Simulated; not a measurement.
# A Hubbard U under G0W0: BaTiO3 (R3m)

Wanted: the sensitivity of G0W0 for BaTiO3 (R3m) to the U on Ti d.

Program: an electronic-structure code. Level of theory: G0W0 on a series of starts, plane waves, PAW. Results are calculated unless marked as measured.

Most raw output is cut from this account.

## 1. Starting point

The structure is trigonal, space group R3m (No. 160). The conventional cell has a = 5.655 Å, b = 5.655 Å, c = 6.955 Å, α = 90.00°, β = 90.00°, γ = 120.00°. Nearest to Ba lie 12 O at 2.79 to 2.89 Å. Nearest to Ti lie 6 O at 1.87 to 2.14 Å. Nearest to O lie 2 Ti at 1.87 to 2.14 Å and 4 Ba at 2.79 to 2.89 Å. Farther neighbours and most contacts between anions are not listed.

The cell and positions come from the Crystallography Open Database and are kept as given unless a step says otherwise. Spin-orbit coupling is left out unless a step names it.

## 2. Start LDA

Now the one-shot GW correction: screening in the RPA, then the self-energy of the levels asked for. This step takes PAW set soft_1 files.

This step: G0W0 on LDA, plane waves, PAW; PAW set soft_1.

The input, input.yaml:

```yaml
crystal:
  lattice:
    - [2.8273666084, 1.6323808724, 2.3183934932]
    - [-2.8273666084, 1.6323808724, 2.3183934932]
    - [0.0, -3.2647617449, 2.3183934932]
  atoms:
    - { symbol: Ba, position: [0.0, 0.0, 0.0] }
    - { symbol: Ti, position: [0.4845, 0.4845, 0.4845] }
    - { symbol: O, position: [0.5086, 0.5086, 0.0175] }
    - { symbol: O, position: [0.0175, 0.5086, 0.5086] }
    - { symbol: O, position: [0.5086, 0.0175, 0.5086] }
kpoints:
  mp_grid: { grid: [4, 4, 4] }
hamiltonian:
  xc: lda
  pseudopotentials: { kind: paw, paw: { folder: soft_1 }, xc_functional: pbe }
scf:
  occupations: { method: fixed }
gw:
  n_empty_bands: 267
  ecut_chi: 150.0
  qp_bands: [v2, c2]
  qp_kpoints: band_edges
  screening: { model: contour_deformation }
```

On the command line:

```console
dft run input.yaml --threads 4 --pin off --max-ram 138240MiB --backend cuda --events-out ev --progress --plain --runs-dir out --devices 1 --max-vram 26GiB
```

It took 13 s on 1 × NVIDIA H100 80GB HBM3 (shared by 3 runs) with 4 threads of AMD EPYC 7R13 (Zen 3), shared host; peak memory 1.3 GiB.

This step gave:

```yaml
bands_summed: 287
rpa_eps_infinity_on_this_mesh_eigenvalues: 5.390, 5.861, 5.861
plane_waves_in_the_screening_matrix: 251
q_points_in_the_mesh: 64
g0w0_gap_on_the_mesh: 4.097 eV
k_of_the_valence_top: -0.5, -0.5, -0.5
k_of_the_conduction_bottom: 0, 0, 0
starting_gap_on_the_mesh: 2.354 eV
z_at_the_valence_top: 0.7221
z_at_the_conduction_bottom: 0.7420
least_direct_g0w0_gap_on_the_computed_points: 4.408 eV
```

The gap on the mesh goes from 2.35 eV to 4.10 eV, a correction of +1.74 eV. Between the two edge states, bare exchange in place of the xc potential would open the gap by 12.50 eV, and correlation takes back 10.76 eV.

## 3. Start LDA+U(Ti-d,1)

A Hubbard term shifts the chosen shell in the start, and with it the screening and the orbitals.

This step: G0W0 on LDA+U, plane waves, PAW; PAW set soft_1.

Changes to input.yaml since step 2:

```diff
@@ -15,2 +15,5 @@
   xc: lda
+  hubbard:
+    projectors: ortho-atomic
+    sites: [{ species: Ti, l: d, u_eff: 1.0 }]
   pseudopotentials: { kind: paw, paw: { folder: soft_1 }, xc_functional: pbe }
```

The job ended after 8.5 s (1 × NVIDIA H100 80GB HBM3 (shared by 3 runs) with 4 threads; peak memory 1.3 GiB).

This step gave:

```yaml
bands_summed: 287
rpa_eps_infinity_on_this_mesh_eigenvalues: 5.318, 5.769, 5.769
plane_waves_in_the_screening_matrix: 251
q_points_in_the_mesh: 64
g0w0_gap_on_the_mesh: 4.036 eV
k_of_the_valence_top: -0.5, -0.5, -0.5
k_of_the_conduction_bottom: 0, 0, 0
starting_gap_on_the_mesh: 2.437 eV
z_at_the_valence_top: 0.7243
z_at_the_conduction_bottom: 0.7420
least_direct_g0w0_gap_on_the_computed_points: 4.366 eV
```

Against the run with 4×4×4 mesh, 267 empty bands, screening to 150 eV, PAW set soft_1 files on LDA, the gap moves by −0.06 eV, while the start moved by +0.08 eV.

## 4. Start LDA+U(Ti-d,4)

Changes to input.yaml since step 3:

```diff
@@ -17,3 +17,3 @@
     projectors: ortho-atomic
-    sites: [{ species: Ti, l: d, u_eff: 1.0 }]
+    sites: [{ species: Ti, l: d, u_eff: 4.0 }]
   pseudopotentials: { kind: paw, paw: { folder: soft_1 }, xc_functional: pbe }
```

Run time: 12 s. Hardware: 1 × NVIDIA H100 80GB HBM3 (shared by 3 runs) with 4 threads; peak memory 1.3 GiB.

This step gave:

| Item | Value |
| --- | --- |
| bands summed | 287 |
| RPA ε∞ on this mesh (eigenvalues) | 5.106, 5.499, 5.499 |
| plane waves in the screening matrix | 251 |
| G0W0 gap on the mesh | 3.837 eV |
| k of the valence top | -0.5, -0.5, -0.5 |
| k of the conduction bottom | 0, 0, 0 |
| starting gap on the mesh | 2.731 eV |
| least direct G0W0 gap on the computed points | 4.219 eV |

Against the run with 4×4×4 mesh, 267 empty bands, screening to 150 eV, PAW set soft_1 files on LDA+U(Ti-d,1), the gap moves by −0.20 eV, while the start moved by +0.29 eV.

## 5. Start LDA+U(Ti-d,8)

Changes to input.yaml since step 4:

```diff
@@ -17,3 +17,3 @@
     projectors: ortho-atomic
-    sites: [{ species: Ti, l: d, u_eff: 4.0 }]
+    sites: [{ species: Ti, l: d, u_eff: 8.0 }]
   pseudopotentials: { kind: paw, paw: { folder: soft_1 }, xc_functional: pbe }
```

The job ended after 11 s (1 × NVIDIA H100 80GB HBM3 (shared by 3 runs) with 4 threads; peak memory 1.3 GiB).

Numbers from this step:

```yaml
bands_summed: 287
rpa_eps_infinity_on_this_mesh_eigenvalues: 4.847, 5.169, 5.169
plane_waves_in_the_screening_matrix: 251
g0w0_gap_on_the_mesh: 3.544 eV
k_of_the_valence_top: -0.5, -0.5, -0.5
k_of_the_conduction_bottom: 0, 0, 0
starting_gap_on_the_mesh: 3.273 eV
least_direct_g0w0_gap_on_the_computed_points: 3.991 eV
```

Against the run with 4×4×4 mesh, 267 empty bands, screening to 150 eV, PAW set soft_1 files on LDA+U(Ti-d,4), the gap moves by −0.29 eV, while the start moved by +0.54 eV.

## 6. The series

All with 4×4×4 mesh, 267 empty bands, screening to 150 eV, PAW set soft_1 files. Times are wall times on 1 × NVIDIA H100 80GB HBM3 (shared by 3 runs) with 4 threads of AMD EPYC 7R13 (Zen 3), shared host, good to a factor of about two.

```csv
U on Ti d (eV),starting gap (eV),G0W0 gap (eV),shift (eV),mean RPA ε∞,time
0,2.35,4.10,+1.74,5.70,13 s
1,2.44,4.04,+1.60,5.62,8.5 s
4,2.73,3.84,+1.11,5.37,12 s
8,3.27,3.54,+0.27,5.06,11 s
```

## 7. What came out

| Item | Value |
| --- | --- |
| LDA | start 2.35 eV, G0W0 4.10 eV |
| LDA+U(Ti-d,1) | start 2.44 eV, G0W0 4.04 eV |
| LDA+U(Ti-d,4) | start 2.73 eV, G0W0 3.84 eV |
| LDA+U(Ti-d,8) | start 3.27 eV, G0W0 3.54 eV |
| known limits | not at the basis limit; no spin-orbit coupling; coarse k mesh |

In words: From 0 to 8 eV the starting gap changes by +0.92 eV and the G0W0 gap by −0.55 eV, while the mean ε∞ goes from 5.70 to 5.06. The correction stays positive over the whole series, so no start here reproduces itself. Bands and cutoff are finite, so the gap is not at the basis limit. The miss can reach some tenths of an eV and take either sign; the mesh is an error of its own. The 4×4×4 mesh is coarse for this cell (its supercell is 16 Å along the shortest edge). The RPA ε∞ on it, from the LDA start, is 5.39 and 5.86; such meshes misread the long-range screening, most where the gap is narrow. The many-body steps are scalar-relativistic: spin-orbit coupling is not in them.

[Paths, hosts, dates, memory and timing lines, banners, echoed tables and standing remarks are left out of the program output.]

[Logs are printed without paths, hosts, clocks, repeated set-up lines and the standing remarks that a program may print on its own settings, such as how far it seeks lower states.]

[Runs of the session that timed out or met a known fault of the program may be left out.]

[Cells called generated may have been cut or substituted from an entry of the Crystallography Open Database or the Materials Project.]

[Hosts, paths, dates, database ids (printed as entryN), source tags and the programs' standing remarks are cut or masked in the printed files.]
